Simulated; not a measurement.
# One crystal, many levels of theory: TiNCl (layers cut from the bulk crystal)

Wanted: a ladder of band gaps for TiNCl (layers cut from the bulk crystal), from density functionals to G0W0.

Calculated with an electronic-structure code; density functionals, hybrids and G0W0, plane waves, PAW.

## Step 1: Set-up

The cell holds 6 atoms: 2 Cl, 2 Ti and 2 N. Its edges and angles: a = 3.213 Å, b = 3.902 Å, c = 33.500 Å, α = 90.0°, β = 90.0°, γ = 90.0°. It derives from TiNCl. Vacuum lies along c.

The structure was relaxed with PBEsol-D3(BJ). At the settings of the band run the largest force is still 0.06 eV/Å. The runs that relaxed it are not among those shown. The Coulomb interaction is cut off across the vacuum.

The logs state that the PAW files were generated under PBE.

## Step 2: PBEsol on the 6×6×1 mesh

Levels along a band path and on the mesh show where this functional puts the band edges.

This step: DFT, PBEsol, plane waves, PAW; PAW set soft_1.

Input file input.yaml:

```yaml
crystal:
  lattice:
    - [3.2132973075, 0.0, 0.0]
    - [0.0, 3.9022373204, 0.0]
    - [0.0, 0.0, 33.5]
  atoms:
    - { symbol: Cl, position: [0.0, 0.0, 0.4228414415] }
    - { symbol: Ti, position: [0.5, 0.0, 0.477159103] }
    - { symbol: "N", position: [0.5, 0.5, 0.4883901801] }
    - { symbol: "N", position: [0.0, 0.0, 0.5116098199] }
    - { symbol: Ti, position: [0.0, 0.5, 0.522840897] }
    - { symbol: Cl, position: [0.5, 0.5, 0.5771585585] }
  periodic: [true, true, false]
kpoints:
  mp_grid: { grid: [6, 6, 1] }
  band_path:
    path: [[0, 0, 0], [0.5, 0, 0], [0.5, 0.5, 0], [0, 0.5, 0], [0, 0, 0]]
    npoints: 10
hamiltonian:
  xc: pbesol
  pseudopotentials: { kind: paw, paw: { folder: soft_1 }, xc_functional: pbe }
scf:
  occupations: { method: fermi_dirac, width: 0.02 }
  n_extra_bands: 6
output:
  eigenvalues: true
  forces: true
  stress: true
  write_density: true
  write_potential: true
  elf: true
  volumetric_format: npy
```

Command:

```
dft run input.yaml --threads 4 --pin off --max-ram 17510MiB --backend cpu --events-out ev --progress --plain --runs-dir out
```

Numbers of over 12 decimals in the logs are rounded to 6 here.

Log:

```text
scf.n_extra_bands = 6 over 24 filled bands (N_el = 48.0): the run solves 30 bands
Engine: dft, aarch64-unknown-linux-gnu
Pseudopotentials: kind: paw
Pseudopotential: Cl, paw, valence charge 7, recommended cutoff 420 eV (normal), soft_1/Cl.paw
Pseudopotential: Ti, paw, valence charge 12, recommended cutoff 420 eV (normal), soft_1/Ti.paw
Pseudopotential: N, paw, valence charge 5, recommended cutoff 420 eV (normal), soft_1/N.paw
Functional definition: PBEsol
  exchange = pbesol_x
  correlation = pbesol_c
Crystal: 6 atoms, lattice volume = 420.058 Å³
Basis set: ecut = 420 eV, 8329 PW (Γ), exchange–correlation on 48×54×450 points (8 copies of the dense FFT grid, shifted against one another)
Bands: 30, of which v1, the nominal top of the filled ones, is band 24 counted from 1 (23 counted from 0)
Symmetry: 8 space group operations
Space group: Pmmn (ITA 59), of the structure as read, at distance tolerance 7.5e-5 Å
k-points: 16 of 36
Non-local potential: Cl, projectors of the file, l = 0: 2, l = 1: 2, l = 2: 1
Non-local potential: Ti, projectors of the file, l = 0: 3, l = 1: 2, l = 2: 3, l = 3: 1
Non-local potential: N, projectors of the file, l = 0: 2, l = 1: 2, l = 2: 1
PAW form: soft (Blöchl's): semilocal exchange-correlation on the pseudo side does not see the compensation charge
PAW frozen core: Cl, regenerated for the run's functional, and the local potential with it (the file was generated under x = pbe(κ = 0.804, μ = 0.219515), c = pbe(β = 0.066725))
PAW frozen core: Ti, regenerated for the run's functional, and the local potential with it (the file was generated under x = pbe(κ = 0.804, μ = 0.219515), c = pbe(β = 0.066725))
PAW frozen core: N, regenerated for the run's functional, and the local potential with it (the file was generated under x = pbe(κ = 0.804, μ = 0.219515), c = pbe(β = 0.066725))
PAW one-centre angular grid: Cl, 110 points (default); XC on 64 Gauss nodes
PAW one-centre angular grid: Ti, 590 points (default); XC on 64 Gauss nodes
PAW one-centre angular grid: N, 110 points (default); XC on 64 Gauss nodes
Initial density: superposition of atomic densities (neutral atoms: chi_scale 0, normalization atom)
Initial wavefunctions: pseudopotential atomic-orbital guess
Functional: x = pbesol(κ = 0.804, μ = 0.123457), c = pbesol(β = 0.046)
SCF iter   1: F=—  HF=-7843.645398 eV  |F-HF|=—  |Δ(HF+E_count)|=         —  Δρ=7.55e-2  dr2=3.14e1  ethr=3.10e-3  ⟨swp⟩=11.8  Hψ=3453  notcnv=0
preconditioner: auto → Resta (q_TF=auto, 1.901 Å⁻¹)  ε∞=2.1  [insulator: Δε(μ)=1.828 eV  Ē_g=9.661 eV  σ=0.020 eV  W_gap=1.00  n_scr=42 (ndim 8)  ℏωp=10.2 eV  f_vac=0.749  D(μ)=0.00/eV (n_scr^D=0)  ε∞_Penn≈2.1  vacuum switching on, ρ_ref=6.8e-3 e/Å³]
SCF iter   2: F=—  HF=-7840.304568 eV  |F-HF|=—  |Δ(HF+E_count)|=    3.34e0  Δρ=7.91e-2  dr2=2.83e1  ethr=3.10e-3  ⟨swp⟩=5.6  Hψ=1525  notcnv=0  defer=30
SCF iter   3: F=—  HF=-7836.551822 eV  |F-HF|=—  |Δ(HF+E_count)|=    3.75e0  Δρ=1.94e-2  dr2=1.91e0  ethr=3.10e-3  ⟨swp⟩=4.8  Hψ=1512  notcnv=0  defer=13
SCF iter   4: F=—  HF=-7836.181464 eV  |F-HF|=—  |Δ(HF+E_count)|=   3.70e-1  Δρ=7.52e-3  dr2=1.94e-1  ethr=3.10e-3  ⟨swp⟩=2.6  Hψ=715  notcnv=0  defer=24
SCF iter   5: F=—  HF=-7836.216324 eV  |F-HF|=—  |Δ(HF+E_count)|=   3.49e-2  Δρ=7.63e-3  dr2=2.71e-1  ethr=4.04e-4  ⟨swp⟩=4.3  Hψ=1228  notcnv=0  defer=24
SCF iter   6: F=—  HF=-7836.180191 eV  |F-HF|=—  |Δ(HF+E_count)|=   3.61e-2  Δρ=4.44e-3  dr2=9.17e-2  ethr=4.04e-4  ⟨swp⟩=2.2  Hψ=721  notcnv=0  defer=24
SCF iter   7: F=—  HF=-7836.168293 eV  |F-HF|=—  |Δ(HF+E_count)|=   1.19e-2  Δρ=1.19e-3  dr2=8.33e-3  ethr=1.91e-4  ⟨swp⟩=2.7  Hψ=812  notcnv=0  defer=24
SCF iter   8: F=—  HF=-7836.167191 eV  |F-HF|=—  |Δ(HF+E_count)|=   1.10e-3  Δρ=6.12e-4  dr2=2.01e-3  ethr=1.74e-5  ⟨swp⟩=2.6  Hψ=824  notcnv=0  defer=24
SCF iter   9: F=—  HF=-7836.166884 eV  |F-HF|=—  |Δ(HF+E_count)|=   3.07e-4  Δρ=1.77e-4  dr2=1.56e-4  ethr=4.20e-6  ⟨swp⟩=2.9  Hψ=934  notcnv=0  defer=24
SCF iter  10: F=—  HF=-7836.166855 eV  |F-HF|=—  |Δ(HF+E_count)|=   2.84e-5  Δρ=1.50e-5  dr2=7.79e-7  ethr=3.25e-7  ⟨swp⟩=2.9  Hψ=951  notcnv=0  defer=24
SCF iter  11: F=—  HF=-7836.166832 eV  |F-HF|=—  |Δ(HF+E_count)|=   2.32e-5  Δρ=3.18e-6  dr2=5.22e-8  ethr=2.08e-10  ⟨swp⟩=24.6  Hψ=6567  notcnv=0
SCF iter  12: F=-7836.166832 eV  HF=-7836.166832 eV  |F-HF|=5.95e-8  |Δ(HF+E_count)|=   8.07e-9  Δρ=3.77e-6  dr2=6.14e-8  ethr=1.09e-10  ⟨swp⟩=10.5  Hψ=4053  notcnv=0
SCF 1 converged in 12 iterations: F = -7836.166832 eV  dr2 = 6.14e-8
[...]
NSCF: frozen V_eff on 41 k-points
WARN: The output density's exchange-correlation potential varies sharply where the density is thin. Do not read a vacuum level from v_tot or v_xc, or from such a field of the output density. On a cell that repeats whose density bears no net charge and no dipole along the vacuum's axis use v_es (v_loc + v_h of the components); under efield.dipole_correction with no amplitude use v_es + v_field, which holds any externa [...]
SCF converged after 12 iterations
Free energy (F): -7836.166832 eV
Harris-Foulkes:  -7836.166832 eV  (|F-HF|=5.95e-8)
Internal energy: -7836.166832 eV  (E = F + TS)
E sigma→0 (E₀):  -7836.166832 eV
Entropy (-TS):   -0.000000 eV (-0.000 meV/atom)
Fermi energy:    -6.095108 eV
--- Per-component energies (eV) ---
  E_band       = -1125.100111
  E_kinetic    = 1121.984847
  E_local      = -112408.971616  (includes V_loc(G=0)·N_el)
  E_nonlocal   = 253.751229
  E_hartree    = 55485.529706
  E_xc         = -562.520057
  E_vxc        = -673.871456  (∫ρ·V_xc dr)
  E_paw        = -3561.037443  (= ΣΔE_a)
  E_vpaw       = -389.078551  (= ΣTr[D̂ρ^β])
  E_aug_tail   = 0.001861  (compensation charges beyond the density's cutoff)
  E_ewald      = 51834.602811
  E_core_change = 0.491831  (= ΣΔE_core)
  E_smearing   = -0.000000  (= −TS)
  E_closure    = 0.000000  (closes the sum)
  Σ components = -7836.166832   (vs F -7836.166832, Δ=0.00e0)
--- Forces (eV/Å), atoms counted from 1 ---
  atom   1  Cl     0.00000000    -0.00000000    -0.06239506
  atom   2  Ti     0.00000000    -0.00000000    -0.03419506
  atom   3  N      0.00000000    -0.00000000    -0.01047591
  atom   4  N     -0.00000000     0.00000000     0.01047591
  atom   5  Ti    -0.00000000     0.00000000     0.03419506
  atom   6  Cl    -0.00000000     0.00000000     0.06239506
  max |Σ_I F_I| component: 6.94e-18 eV/Å
--- 2D stress c σ (N/m, compression-positive) ---
        1.450492       0.000000       0.000000
        0.000000       1.396453       0.000000
        0.000000       0.000000       0.000000
  P = ½ c Tr σ = 1.4235 N/m
--- Band table (eV; the first three rows and the last of 16) ---
  k-point 0: bands = [... 20 lower, -8.6359, -8.1426, -7.2669, -6.3596, -5.8306, -4.6022, -4.2608, -4.0962, ... 2 higher]
  k-point 1: bands = [... 20 lower, -8.4143, -8.1316, -7.5865, -7.2794, -5.2697, -4.5077, -4.3887, -4.2989, ... 2 higher]
  k-point 2: bands = [... 20 lower, -8.3018, -8.2950, -8.0936, -7.8880, -4.8234, -4.7262, -4.4805, -3.9159, ... 2 higher]
  k-point 15: bands = [... 20 lower, -8.8974, -8.8974, -8.5446, -8.5446, -4.3054, -4.3054, -4.1427, -4.1427, ... 2 higher]
```

Wall time 18 s (4 threads of Arm Neoverse N1, shared host); peak memory 0.86 GiB; 68 s of CPU time.

Numbers from this step:

```
filled bands                    : 24
gap                             : 0.5290 eV
valence top at                  : Γ
conduction bottom at            : Γ
least direct gap                : 0.5290 eV
cell height                     : 33.5 Å
thickness between outer atoms   : 5.170 Å
ionisation potential (top face) : 6.360 eV
electron affinity (top face)    : 5.831 eV
```

Over mesh and path the gap is 0.529 eV, direct, at k = Γ. The program's warnings for this run: xc potential rough in thin density.

## Step 3: PBEsol+SOC on the 8×6×1 mesh

This run has two-component orbitals with spin-orbit coupling.

This step: DFT, PBEsol with spin-orbit coupling, plane waves, PAW; PAW set soft_1.

input.yaml: that of step 2 with these lines changed.

```diff
@@ -14,3 +14,3 @@
 kpoints:
-  mp_grid: { grid: [6, 6, 1] }
+  mp_grid: { grid: [8, 6, 1] }
   band_path:
@@ -20,6 +20,9 @@
   xc: pbesol
-  pseudopotentials: { kind: paw, paw: { folder: soft_1 }, xc_functional: pbe }
+  pseudopotentials: { kind: paw_fr, paw: { folder: soft_1 }, xc_functional: pbe }
 scf:
   occupations: { method: fermi_dirac, width: 0.02 }
-  n_extra_bands: 6
+  n_extra_bands: 12
+magnetization:
+  noncollinear: true
+  spin_orbit: true
 output:
@@ -28,5 +31 @@
   stress: true
-  write_density: true
-  write_potential: true
-  elf: true
-  volumetric_format: npy
```

Log:

```text
[...]
non-collinear run that drives no moment, with spin-orbit: no starting moment large enough to seed its density (crystal.atoms[].spin), no starting occupations that ask for one, no magnetisation constraint and no magnetic field, so the semilocal B_xc is pinned to zero
Crystal: 6 atoms, lattice volume = 420.058 Å³
Basis set: ecut = 420 eV, 8329 PW (Γ), exchange–correlation on 48×54×450 points (8 copies of the dense FFT grid, shifted against one another)
Bands: 60, of which v1, the nominal top of the filled ones, is band 48 counted from 1 (47 counted from 0)
Symmetry: 8 space group operations + 8 with time reversal
[...]
k-points: 20 of 48
Projection manifold: j_resolved (fully-relativistic pseudo-atomic orbitals)
[...]
atom   2  Ti     0.00000000     0.00000000    -0.02817577
  atom   3  N      0.00000000    -0.00000000    -0.00705940
  atom   4  N     -0.00000000     0.00000000     0.00705940
  atom   5  Ti    -0.00000000    -0.00000000     0.02817577
  atom   6  Cl    -0.00000000     0.00000000     0.06269118
  max |Σ_I F_I| component: 0.00e0 eV/Å
--- 2D stress c σ (N/m, compression-positive) ---
        1.417676       0.000000       0.000000
        0.000000       1.390712       0.000000
        0.000000       0.000000       0.000000
  P = ½ c Tr σ = 1.4042 N/m
--- Band table (eV; the first three rows and the last of 20) ---
  k-point 0: bands = [... 44 lower, -7.2667, -7.2667, -6.3617, -6.3617, -5.8281, -5.8281, -4.6001, -4.6001, ... 8 higher]
  k-point 1: bands = [... 44 lower, -7.5863, -7.5863, -7.2802, -7.2802, -5.2674, -5.2674, -4.5058, -4.5058, ... 8 higher]
  k-point 2: bands = [... 44 lower, -8.0889, -8.0889, -7.8849, -7.8849, -4.8217, -4.8217, -4.7241, -4.7241, ... 8 higher]
  k-point 19: bands = [... 44 lower, -8.5436, -8.5436, -8.5436, -8.5436, -4.3039, -4.3039, -4.3039, -4.3039, ... 8 higher]
[key lines of the parts left out:]
SCF converged after 10 iterations
Magnetization: |M| = 0.0000 μB,  M = (+0.0000, +0.0000, +0.0000) μB
Free energy (F): -7836.324856 eV
Fermi energy:    -6.094892 eV
```

The job ended after 2.7 min (4 threads; peak memory 2.1 GiB).

Numbers from this step:

* filled bands: 48
* gap: 0.5336 eV
* valence top at: Γ
* conduction bottom at: Γ
* least direct gap: 0.5336 eV
* cell height: 33.5 Å
* thickness between outer atoms: 5.170 Å
* ionisation potential (top face): 6.362 eV
* electron affinity (top face): 5.828 eV

Over mesh and path the gap is 0.534 eV, direct, at k = Γ. PBEsol+SOC against PBEsol: 0.534 − 0.529 = +0.005 eV. The runs also differ in mesh (6×6×1 and 8×6×1), so how much of this comes from spin-orbit coupling alone is not known.

## Step 4: r2SCAN on the 8×6×1 mesh

r2SCAN is a meta-GGA: it depends on the kinetic-energy density as well as on the density and its gradient.

This step: DFT, r2SCAN, plane waves, PAW; PAW set soft_1.

input.yaml, the sections that differ from step 3:

```yaml
kpoints:
  mp_grid: { grid: [8, 6, 1] }
  band_path:
    path: [[0.0, 0.0, 0.0], [0.5, 0.0, 0.0], [0.5, 0.5, 0.0], [0.0, 0.5, 0.0]]
    npoints: 1
hamiltonian:
  xc: r2scan
  pseudopotentials: { kind: paw, paw: { folder: soft_1 } }
scf:
  occupations: { method: fixed }
  n_extra_bands: 6
# crystal, output: as in step 3
# magnetization: removed
```

Log:

```text
[...]
Crystal: 6 atoms, lattice volume = 420.058 Å³
Basis set: ecut = 500 eV, 10639 PW (Γ), exchange–correlation on 96×120×1000 points (64 copies of the dense FFT grid, shifted against one another)
Bands: 30, of which v1, the nominal top of the filled ones, is band 24 counted from 1 (23 counted from 0)
Symmetry: 8 space group operations
[...]
k-points: 20 of 48
[...]
k-point 0: bands = [... 20 lower, -9.0070, -8.5540, -7.6433, -6.6610, -5.7936, -4.6244, -4.2349, -4.0438, ... 2 higher]
  k-point 1: bands = [... 20 lower, -8.7732, -8.5402, -7.9428, -7.6155, -5.2701, -4.5116, -4.3889, -4.3003, ... 2 higher]
  k-point 2: bands = [... 20 lower, -8.6597, -8.6534, -8.4954, -8.2618, -4.8394, -4.7216, -4.4954, -3.9165, ... 2 higher]
  k-point 19: bands = [... 20 lower, -9.2300, -9.2300, -8.9468, -8.9468, -4.3201, -4.3201, -4.1749, -4.1749, ... 2 higher]
[key lines of the parts left out:]
SCF converged after 10 iterations
Free energy (F): -7956.260957 eV
Fermi energy:    -6.660981 eV
P = ½ c Tr σ = 3.4470 N/m
```

Elapsed: 29 s, on 4 threads; peak memory 1.5 GiB; 1.9 min of CPU time.

This step gave:

- gap: 0.8674 eV
- valence top at: Γ
- conduction bottom at: Γ
- least direct gap: 0.8674 eV
- ionisation potential (top face): 6.661 eV
- electron affinity (top face): 5.794 eV

Over mesh and listed points the gap is 0.867 eV, direct, at k = Γ. r2SCAN against PBEsol: 0.867 − 0.529 = +0.338 eV. The runs also differ in mesh (6×6×1 and 8×6×1) and plane-wave cutoff (420 eV and 500 eV), so how much of this comes from the functional alone is not known.

## Step 5: HSE06 on the 4×4×1 mesh

HSE06 mixes in a quarter of exact exchange at short range.

This step: DFT, HSE06, plane waves, PAW; PAW set soft_1.

input.yaml: that of step 4 with these lines changed.

```diff
@@ -14,3 +14,3 @@
 kpoints:
-  mp_grid: { grid: [8, 6, 1] }
+  mp_grid: { grid: [4, 4, 1] }
   band_path:
@@ -19,3 +19,3 @@
 hamiltonian:
-  xc: r2scan
+  xc: hse06
   pseudopotentials: { kind: paw, paw: { folder: soft_1 } }
@@ -24,5 +24,8 @@
   n_extra_bands: 6
+  convergence: { dr2_threshold: 1.0e-10 }
 output:
   eigenvalues: true
-  forces: true
-  stress: true
+  write_density: true
+  write_potential: true
+  elf: true
+  volumetric_format: npy
```

Log:

```text
[...]
davidson cushion auto → on  (no smearing: the cushion is to keep the highest requested band from converging to the state above it; pin scf.eigensolver.cushion to override)
Crystal: 6 atoms, lattice volume = 420.058 Å³
Basis set: ecut = 420 eV, 8329 PW (Γ)
Bands: 30, of which v1, the nominal top of the filled ones, is band 24 counted from 1 (23 counted from 0)
Symmetry: 8 space group operations
[...]
k-points: 9 of 16
[...]
k-point 0: bands = [... 20 lower, -9.5647, -9.1204, -8.1020, -7.0783, -5.4705, -4.1519, -3.7272, -3.6154, ... 2 higher]
  k-point 1: bands = [... 20 lower, -9.2310, -9.0803, -8.8682, -8.6266, -4.4291, -4.1694, -4.0951, -3.6784, ... 2 higher]
  k-point 2: bands = [... 20 lower, -9.2704, -9.2704, -8.9549, -8.9549, -4.4650, -4.4650, -3.5067, -3.5067, ... 2 higher]
  k-point 8: bands = [... 20 lower, -9.8329, -9.8329, -9.5713, -9.5713, -3.7852, -3.7852, -3.6497, -3.6497, ... 2 higher]
  the weakly bound empty levels are not read free of the cell's end (exact_exchange)
[key lines of the parts left out:]
Free energy (F): -7936.063804 eV
Fermi energy:    -7.078283 eV
```

It took 2.8 min on 4 threads; peak memory 6.7 GiB; 10 min of CPU time.

This step gave:

| Quantity | Value |
| --- | --- |
| gap | 1.608 eV |
| valence top at | Γ |
| conduction bottom at | Γ |
| least direct gap | 1.608 eV |
| ionisation potential (top face) | 7.078 eV |
| electron affinity (top face) | 5.470 eV |
| exact-exchange fraction | 0.25 |

Over mesh and listed points the gap is 1.608 eV, direct, at k = Γ. HSE06 against PBEsol: 1.608 − 0.529 = +1.079 eV. The runs also differ in mesh (6×6×1 and 4×4×1), so how much of this comes from the functional alone is not known. The program's warnings for this run: metallic iterate; xc potential rough in thin density.

## Step 6: PBE0 on the 4×4×1 mesh

PBE0 mixes in a quarter of exact exchange at all distances.

This step: DFT, PBE0, plane waves, PAW; PAW set soft_1.

input.yaml: that of step 5 with these lines changed.

```diff
@@ -19,3 +19,3 @@
 hamiltonian:
-  xc: hse06
+  xc: pbe0
   pseudopotentials: { kind: paw, paw: { folder: soft_1 } }
@@ -24,8 +24,3 @@
   n_extra_bands: 6
-  convergence: { dr2_threshold: 1.0e-10 }
 output:
   eigenvalues: true
-  write_density: true
-  write_potential: true
-  elf: true
-  volumetric_format: npy
```

Log:

```text
[...]
Crystal: 6 atoms, lattice volume = 420.058 Å³
Basis set: ecut = 420 eV, 8329 PW (Γ)
Bands: 30, of which v1, the nominal top of the filled ones, is band 24 counted from 1 (23 counted from 0)
Symmetry: 8 space group operations
[...]
k-points: 9 of 16
[...]
SCF iter   9: F=-7935.562588 eV  HF=-7935.562603 eV  |F-HF|=1.58e-5  |Δ(HF+E_count)|=   2.19e-4  Δρ=5.82e-5  dr2=1.89e-5  ethr=3.12e-8  ⟨swp⟩=4.6  Hψ=1702  notcnv=0
[...]
k-point 0: bands = [... 20 lower, -9.9659, -9.5140, -8.4706, -7.4320, -5.1322, -3.7934, -3.3595, -3.2472, ... 2 higher]
  k-point 1: bands = [... 20 lower, -9.6265, -9.4726, -9.2501, -9.0086, -4.0666, -3.8035, -3.7254, -3.3180, ... 2 higher]
  k-point 2: bands = [... 20 lower, -9.6663, -9.6663, -9.3451, -9.3451, -4.1005, -4.1005, -3.1343, -3.1343, ... 2 higher]
  k-point 8: bands = [... 20 lower, -10.2388, -10.2388, -9.9752, -9.9752, -3.4157, -3.4157, -3.2761, -3.2761, ... 2 higher]
  the weakly bound empty levels are not read free of the cell's end (exact_exchange)
[key lines of the parts left out:]
Free energy (F): -7937.070156 eV
Fermi energy:    -7.432016 eV
```

Wall time 2.6 min (4 threads); peak memory 6.7 GiB.

This step gave:

- gap: 2.300 eV
- valence top at: Γ
- conduction bottom at: Γ
- least direct gap: 2.300 eV
- ionisation potential (top face): 7.432 eV
- electron affinity (top face): 5.132 eV
- exact-exchange fraction: 0.25

Over mesh and listed points the gap is 2.300 eV, direct, at k = Γ. PBE0 against HSE06: 2.300 − 1.608 = +0.692 eV, with the same mesh, files and cutoff, and both edges at the same k points. The program's warnings for this run: metallic iterate.

(Continued in part 2 of 2.)

[Paths, hosts, dates, memory and timing lines, banners, echoed tables and standing remarks are left out of the program output.]

[Logs are printed without paths, hosts, clocks, repeated set-up lines and the standing remarks that a program may print on its own settings, such as how far it seeks lower states.]

[Runs of the session that timed out or met a known fault of the program may be left out.]

[Cells called generated may have been cut or substituted from an entry of the Crystallography Open Database or the Materials Project.]

[Hosts, paths, dates, database ids (printed as entryN), source tags and the programs' standing remarks are cut or masked in the printed files.]
